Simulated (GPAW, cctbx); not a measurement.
## Co: deformation density and structure factors from DFT

Question: what cutoff and k-mesh do the bonding changes in the structure factors of Co need?

**The experiment.** Quantitative convergent-beam electron diffraction near zone axes, 10 to 20 patterns a value, Debye–Waller factors refined with them and taken out, at 100 K (X. Sang, A. Kulovits, G. Wang and J. Wiezorek, arXiv:1210.6381 (2012)). Static X-ray structure factors in e, half the cell's value: 100 9.97 ± 0.02, 002 19.41 ± 0.05, 101 16.29 ± 0.02.

The cell is fixed at the measured lattice constants. All numbers below are calculated, apart from the measured values cited.

Structure: P6_3/mmc (no. 194), a = 2.5030 Å, b = 2.5030 Å, c = 4.0590 Å, α = 90.00°, β = 90.00°, γ = 120.00°.

```
atom  mult.    x    y    z
 Co1      2  1/3  2/3  3/4
```

### 1. The all-electron density

X-rays see the whole electron density, so the PAW density is rebuilt with its core regions. Subtracting spherical free atoms from the same code cancels the cores and leaves the deformation density Δρ, the part due to bonding.

Settings: PBE, 900 eV, 22×22×12 k-points (along the axes of the calculation cell), Fermi–Dirac width 0.05 eV, spin-polarised; primitive cell of 2 atoms.

```console
$ OMP_NUM_THREADS=1 mpirun -n 4 gpaw python run.py > gpaw.log
```

```text
|iter:   1|       0s |  -16.490531 | +0.55 |       |  +4.0063|
|iter:   2|      12s |  -16.490667 | -1.86 | -1.21 |  +3.9732|
|iter:   3|      24s |  -16.533813 | -2.37 | -1.25 |  +3.6911|
...
|iter:   8|      85s |  -16.585641c| -6.31 | -3.24 |  +3.2384|
|iter:   9|      97s |  -16.585641c| -7.02 | -3.85 |  +3.2405|
|iter:  10|     105s |  -16.585641c| -7.57c| -4.60c|  +3.2407|
```

```text
grid (36, 36, 60)  electrons 54.000  moved by bonding 0.118 e
deformation density beyond 0.5 A of the nuclei: max 0.026, min -0.030 e/A^3
atom        x       y       z   Voronoi charge  moment
Co1    0.3333  0.6667  0.7500     -0.000       1.70
Co2    0.6667  0.3333  0.2500     -0.000       1.70
mean inner potential of superposed free atoms 28.465 V
total magnetic moment 3.241 muB
```

Deformation density in a plane through the shortest contact of the Co atom at the origin, in 0.01 e/Å³ (clipped at ±99); x from -1.6 to 4.1 Å, y from 2.4 down to -2.4 Å:

```text
 -1   .   .   .  -2  -1   0   0   1   1  -1  -1   0   2   2   2
 -1   1   .   0  -1   1   1   1   1   0   0   0   0   1   1   2
  1  -1  -1  -1   1   2   2   2   1   0   0   0   0   1   1   1
  2   2   1   2   2   2   2   2   2   1   0  -1   0   1   0   0
  2   2   1   0  -1  -1   1   2   2   0  -2  -3  -1   0   0   0
  1   2   0   0   .   1  -1   1   1  -1   1   .   1  -2  -1   0
  0   0  -2   2   .   .   0   1   1   0   .   .   2  -2   0   0
  0  -1  -2   1   .   1  -1   1   1  -1   1   .   0   0   2   1
  0   0   0  -1  -3  -2   0   2   2   1  -1  -1   0   1   2   2
  0   0   1   0  -1   0   1   2   2   2   2   2   2   1   2   2
  1   1   1   0   0   0   0   1   2   2   2   1  -1  -1  -1   1
  2   1   1   0   0   0   0   1   1   1   1  -1   0   .   1  -1
  2   2   2   0  -1  -1   1   1   0   0  -1  -2   .   .   .  -1
```

Atoms in or within 0.15 Å of the plane: Co (3.3, -2.4), Co (0.0, 0.0), Co (2.5, 0.0), Co (-0.8, 2.4) Å. Dots mark points within about 0.45 Å of a nucleus; large values next to them are atomic features.

Along the shortest contact from the Co atom at the map's origin, Co–Co at 2.49 Å, Δρ is +0.02 e/Å³ at the midpoint; the highest value on the line, +0.02, lies at the edge of the range, 0.5 Å from Co, and is an atomic rather than a bond feature: little piles up between the atoms, as is usual in a metallic crystal, which this run finds. Point values carry grid noise of about 0.01 e/Å³. The cell's moment is 3.24 μB; the largest inside an atomic sphere is 1.70 μB. The run needed 10 iterations, 2.1 min on 4 cores of Arm Neoverse V1 (shared host), peak memory 1.3 GiB.

### 2. From the density to structure factors

The Fourier components of Δρ, added to those of the free atoms, give the static X-ray structure factors; the Mott–Bethe relation turns them into the Fourier components V of the potential that fast electrons feel.

```text
static structure factors of the conventional cell: F in electrons, V (Mott-Bethe) in volts
   h  k  l      d  |F| table  |F| free   |F| DFT   change   |V| free  |V| DFT  change %
   1  0  0  2.1677    20.031    19.922    19.942    0.020     6.922    6.903     -0.3
   0  0  2  2.0295    38.990    38.761    38.736   -0.025    13.064   13.085      0.2
   1  0  1  1.9121    32.880    32.681    32.631   -0.050    10.717   10.755      0.4
   1  0  2  1.4815    16.521    16.449    16.432   -0.017     4.820    4.828      0.2
   1  1  0  1.2515    29.406    29.340    29.346    0.006     8.039    8.037     -0.0
   1  0  3  1.1478    23.803    23.773    23.778    0.005     6.304    6.303     -0.0
   2  0  0  1.0838    13.104    13.097    13.081   -0.016     3.399    3.403      0.1
   1  1  2  1.0652    25.825    25.814    25.807   -0.007     6.657    6.658      0.0
   2  0  1  1.0471    22.037    22.032    22.033    0.001     5.644    5.644     -0.0
   0  0  4  1.0148    24.754    24.757    24.760    0.003     6.267    6.266     -0.0
   2  0  2  0.9560    11.729    11.739    11.740    0.000     2.903    2.903     -0.0
   1  0  4  0.9190    11.309    11.325    11.311   -0.014     2.756    2.758      0.1
```

The largest X-ray change is -0.05 e on 101, 0.2 % of |F|. For electrons V goes as (Z − F)/g², so a change of F counts against Z − F, which is small at low angle and wherever the atoms' terms cancel: |V| of 101 moves by +0.4 % (10.72 to 10.76 V) against -0.2 % in |F|. The tabulated Hartree–Fock atoms differ from the free DFT atoms by up to 0.23 e, so the choice of reference atom matters too.

Against the measurement (e, half the cell's value):

| hkl | measured | s.u. | free atoms | PBE | error |
| --- | --- | --- | --- | --- | --- |
| 100 | 9.97 | 0.02 | 9.961 | 9.971 | +0.001 |
| 002 | 19.41 | 0.05 | 19.381 | 19.368 | -0.042 |
| 101 | 16.29 | 0.02 | 16.340 | 16.316 | +0.026 |

R = Σ|ΔF|/ΣF goes from 0.19 % for free atoms to 0.15 % with bonding; the worst miss is 002, -0.042 e, 0.8 s.u.

### 3. Convergence

Cheaper settings are set against the first, tightest run to find what the result needs. Some rows differ from it in more than one setting, so each label gives them all, and single effects show between rows that share the rest.

```
                      run  ΔF 101 (e)  ΔF 002 (e)  ΔF 100 (e)  moved (e)  R vs measured (%)     time
          900 eV 22×22×12      -0.050      -0.025      +0.020      0.118               0.15  2.1 min
          200 eV 18×18×10      -0.089      -0.041      +0.010      0.513               0.13     19 s
          300 eV 18×18×10      -0.059      -0.038      +0.014      0.139               0.16     22 s
          400 eV 18×18×10      -0.057      -0.034      +0.016      0.129               0.15     25 s
          550 eV 18×18×10      -0.049      -0.026      +0.020      0.116               0.15     37 s
             700 eV 3×3×2      -0.099      -0.075      -0.011      0.198               0.18    5.9 s
             700 eV 5×5×3      -0.058      -0.011      +0.012      0.128               0.13    6.5 s
             700 eV 8×8×4      -0.049      -0.020      +0.020      0.122               0.15    9.2 s
           700 eV 12×12×7      -0.051      -0.023      +0.019      0.120               0.15     18 s
700 eV 18×18×10 width 0.2      -0.050      -0.025      +0.021      0.120               0.15     43 s
700 eV 18×18×10 width 0.5      -0.046      -0.019      +0.024      0.120               0.15     68 s
```

Within 0.01 e of the base on all three: 700 eV 8×8×4, 700 eV 12×12×7, 400 eV 18×18×10, 550 eV 18×18×10, 700 eV 18×18×10 width 0.2 and 700 eV 18×18×10 width 0.5; the cheapest takes 0.07 of the base's time. The largest error, 0.050 e, comes with 700 eV 3×3×2. The moved charge is off by up to 335 % among these runs. Times are from shared hosts.

### 4. Answer

Bonding moves 0.12 e in the primitive cell of Co and changes the structure factors of the conventional cell in the table above by at most 0.05 e (101, 0.2 %). That takes R against the measured values from 0.19 to 0.15 %, though 002 gets worse. The shortest bond, Co–Co, has Δρ = +0.02 e/Å³ at its midpoint, with no localised bond charge. Within 0.01 e of the base on all three: 700 eV 8×8×4, 700 eV 12×12×7, 400 eV 18×18×10, 550 eV 18×18×10, 700 eV 18×18×10 width 0.2 and 700 eV 18×18×10 width 0.5; the cheapest takes 0.07 of the base's time. The largest error, 0.050 e, comes with 700 eV 3×3×2. The moved charge is off by up to 335 % among these runs. Limits: static density, frozen cores, no spin–orbit coupling.

[Outputs are excerpts: Python notices, other lines and further rows are left out; steps that failed or that the build refused (PBEsol, TPSS) are not shown.]

[Logs are printed without paths, hosts, clocks, repeated set-up lines and the standing remarks that a program may print on its own settings, such as how far it seeks lower states.]
